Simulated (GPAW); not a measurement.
**K: plasmons and their dispersion**

Aim: the loss function of K against energy and momentum transfer, as electron energy-loss or inelastic X-ray scattering sees it. The cell comes from an older database entry, whose edges can differ from later determinations, mostly by under a per cent.

Method: DFT, PBE, plane-wave PAW (GPAW data sets), scalar-relativistic, RPA, finite momentum transfer, in GPAW 26.7.0.

The database entry behind the starting cell lists a temperature near 5 K, so it need not match the best structure at ambient conditions.

**1. Starting point**

The structure is cubic, space group Im-3m (No. 229). The conventional cell has a = 5.225 Å, b = 5.225 Å, c = 5.225 Å, α = 90.00°, β = 90.00°, γ = 90.00°. K has 8 K at 4.52 Å nearest.

Coordinates:

```cif
data_structure
_symmetry_space_group_name_H-M 'Im-3m'
_symmetry_Int_Tables_number 229
_cell_length_a 5.2250
_cell_length_b 5.2250
_cell_length_c 5.2250
_cell_angle_alpha 90.000
_cell_angle_beta 90.000
_cell_angle_gamma 90.000
_cell_volume 142.65
loop_
_atom_site_label
_atom_site_type_symbol
_atom_site_symmetry_multiplicity
_atom_site_Wyckoff_symbol
_atom_site_fract_x
_atom_site_fract_y
_atom_site_fract_z
_atom_site_occupancy
K1 K 2 a 0.00000 0.00000 0.00000 1
```

**2. Bands for the response**

At the fixed density, many empty bands are solved on the mesh of the response, since the spectrum sums over them.

This step: DFT, PBE, plane-wave PAW (GPAW data sets), scalar-relativistic, bands at fixed density (GPAW 26.7.0).

File nscf.py:

```python
from ase.dft.bandgap import bandgap
from gpaw import GPAW, FermiDirac

calc = GPAW('gs.gpw').fixed_density(kpts={'size': (12, 12, 12), 'gamma': True}, nbands=63, convergence={'bands': 57},
                                    occupations=FermiDirac(0.05), txt='nscf.txt')
print('gap (eV)', bandgap(calc, output=None)[0])
print('direct gap (eV)', bandgap(calc, direct=True, output=None)[0])
print('top band over the Fermi level (eV)', min(calc.get_eigenvalues(kpt=k)[56] for k in range(len(calc.get_ibz_k_points()))) - calc.get_fermi_level())
calc.write('full.gpw', mode='all')
```

The run is started by

```bash
OMP_NUM_THREADS=1 python nscf.py
```

Numbers of over 12 decimals in the logs are rounded to 6 here.

Output:

```text
Diagonalizing LCAO Hamiltonian
Converting LCAO to pw mode
convergence criteria:
- Maximum integral of absolute [eigenst]ate change: 4e-08 eV^2 / valence electron
maximum number of iterations: 150

SCF iterations
|iter     |      energy | eigst |  dens |
|iter:   1||             | +4.28 |       |
|iter:   2||             | +3.01 |       |
|iter:   3||             | +1.75 |       |
[...]
|iter:  20||             | -6.90 |       |
|iter:  21||             | -7.22 |       |
|iter:  22||             | -7.43c|       |
SCF steps: 22
  __  _  _
 | _ |_)|_||  |
 |__||  | ||/\| - 26.7.0

Versions:
  Python: 3.12.14
  ASE:    3.29.0
  Numpy:  2.5.5
  Scipy:  1.18.1
  Libxc:  7.0.0

Input parameters:
  mode=PW(ecut=500.0),
  convergence={'bands': 57},
  gpts=array([24, 24, 24]),
  kpts=MonkhorstPack(size=(12, 12, 12), gamma=True),
  maxiter=150,
  nbands=63,
  occupations=Occupations(name='fermi-dirac', width=0.05, fixmagmom=False),
  parallel={},
  xc=XC(name='PBE')

--- standard output ---
gap (eV) 0.0
direct gap (eV) 0.0
top band over the Fermi level (eV) 40.491679
```

It took 4 min on 1 thread of Arm Neoverse V1, shared host; peak memory 0.29 GiB.

**3. Loss at finite momentum**

The inverse dielectric function at finite momentum is what electrons and inelastic X-rays measure.

This step: DFT, PBE, plane-wave PAW (GPAW data sets), scalar-relativistic, RPA, finite momentum transfer (GPAW 26.7.0).

File eels.py:

```python
import numpy as np
from gpaw.response.df import DielectricFunction

df = DielectricFunction('full.gpw', frequencies={'type': 'nonlinear', 'domega0': 0.03, 'omega2': 8},
                        ecut=50,
                        eta=0.15,
                        nbands=57,
                        txt='df.txt')
for i, q_c in enumerate([[0.0833333333, 0.0000000000, 0.0000000000], [0.1666666667, 0.0000000000, 0.0000000000], [0.2500000000, 0.0000000000, 0.0000000000], [0.3333333333, 0.0000000000, 0.0000000000], [0.4166666667, 0.0000000000, 0.0000000000]]):
    df.get_eels_spectrum(xc='RPA', q_c=np.array(q_c), filename=f'eels_{i}.csv')
```

The run is started by

```bash
OMP_NUM_THREADS=1 python eels.py
```

Output:

```text
Using integrator: PointIntegrator
NonLinearFrequencyDescriptor(from 0.000 to 77.986 eV, 517 points)
Nonperiodic BCs:  [False False False]
Using integrator: PointIntegrator
NonLinearFrequencyDescriptor(from 0.000 to 77.986 eV, 517 points)
Nonperiodic BCs:  [False False False]
Using integrator: PointIntegrator

Calculating chi0 body with:
    Ground state adapter containing:
    Number of spins: 1
    Number of kpoints: 1728
    Number of irreducible kpoints: 72
    Number of completely occupied states: 4
    Number of partially occupied states: 6

    Linear response parametrization:
    q_c: [0.0833333333, 0.0, 0.0]
    Number of frequency points: 517
    Planewave cutoff: 50.0
    Number of bands: 57
    Number of planewaves: 55
    Broadening (eta): 0.15

Integrating chi0 body.

Symmetries of q_c:
    Direct symmetries (Uq -> q): 4
    Indirect symmetries (TUq -> q): 0
In total 4 allowed symmetries.

510 groups of equivalent kpoints. 70.486111% reduction.

Integral kind: spectral function
```

Wall time 4.5 min (1 thread); peak memory 0.26 GiB.

This step gave:

| Property | Result |
| --- | --- |
| centre of weight of the strongest loss peak in the window | 3.829 eV |

The loss function −Im 1/ε(q,E) has structure finer than the step of the table below, so its rows give means over 2 eV, whole bins alone (the curve runs from 0 to 36 eV). Peaks (eV: height): q = 0.14 Å⁻¹ 3.8: 5.81; q = 0.28 Å⁻¹ 3.9: 4.23, 24.5: 0.562; q = 0.43 Å⁻¹ 3.9: 3.19, 24.5: 0.556; q = 0.57 Å⁻¹ 4.1: 2.31, 24.5: 0.532; q = 0.71 Å⁻¹ 4.3: 1.76, 8.1: 0.595, 24.5: 0.505, 33.2: 0.412.

The momentum lies along (0.00, 0.71, 0.71); sum at mesh points, not converged in k. Table of loss function −Im 1/ε(q,E) by energy loss; means over each step:

| energy loss (eV) | q = 0.14 Å⁻¹ | q = 0.28 Å⁻¹ | q = 0.43 Å⁻¹ | q = 0.57 Å⁻¹ | q = 0.71 Å⁻¹ |
| --- | --- | --- | --- | --- | --- |
| 2 | 0.106 | 0.102 | 0.117 | 0.159 | 0.185 |
| 4 | 1.97 | 1.81 | 1.53 | 1.20 | 0.892 |
| 6 | 0.389 | 0.440 | 0.511 | 0.539 | 0.534 |
| 8 | 0.239 | 0.268 | 0.323 | 0.416 | 0.488 |
| 10 | 0.0580 | 0.0594 | 0.0616 | 0.0670 | 0.101 |
| 12 | 0.0221 | 0.0207 | 0.0199 | 0.0202 | 0.0256 |
| 14 | 0.0134 | 0.0133 | 0.0138 | 0.0146 | 0.0166 |
| 16 | 0.0593 | 0.0584 | 0.0563 | 0.0539 | 0.0516 |
| 18 | 0.104 | 0.101 | 0.0968 | 0.0918 | 0.0857 |
| 20 | 0.118 | 0.116 | 0.112 | 0.107 | 0.100 |
| 22 | 0.141 | 0.145 | 0.142 | 0.138 | 0.130 |
| 24 | 0.283 | 0.275 | 0.272 | 0.262 | 0.251 |
| 26 | 0.211 | 0.209 | 0.211 | 0.207 | 0.198 |
| 28 | 0.321 | 0.314 | 0.313 | 0.305 | 0.291 |
| 30 | 0.359 | 0.343 | 0.342 | 0.331 | 0.317 |
| 32 | 0.333 | 0.321 | 0.321 | 0.311 | 0.298 |
| 34 | 0.392 | 0.384 | 0.379 | 0.367 | 0.354 |

**4. Outcome**

| Item | Value |
| --- | --- |
| centre of weight of the strongest loss peak in the window (loss at finite momentum, q = 0.14 per Å) | 3.83 eV |

**Reading.** At q = 0.14 Å⁻¹ the loss function has distinct maxima near 3.8 eV, 24.5 eV and 33.3 eV. Loss at finite momentum: the centre of weight of the main loss peak, taken over the points above half height, moves from 3.8 eV at q = 0.14 Å⁻¹ to 4.4 eV at 0.71 Å⁻¹. Heights and fine structure depend on the k-mesh and the broadening typed. The window ends at 36 eV, and stronger loss can lie above it. 

[Machine, clock and banner lines and Python warnings are left out of the logs.]

[Logs are printed without paths, hosts, clocks, repeated set-up lines and the standing remarks that a program may print on its own settings, such as how far it seeks lower states.]

[Hosts, paths, dates, database ids (printed as entryN), source tags and the programs' standing remarks are cut or masked in the printed files.]
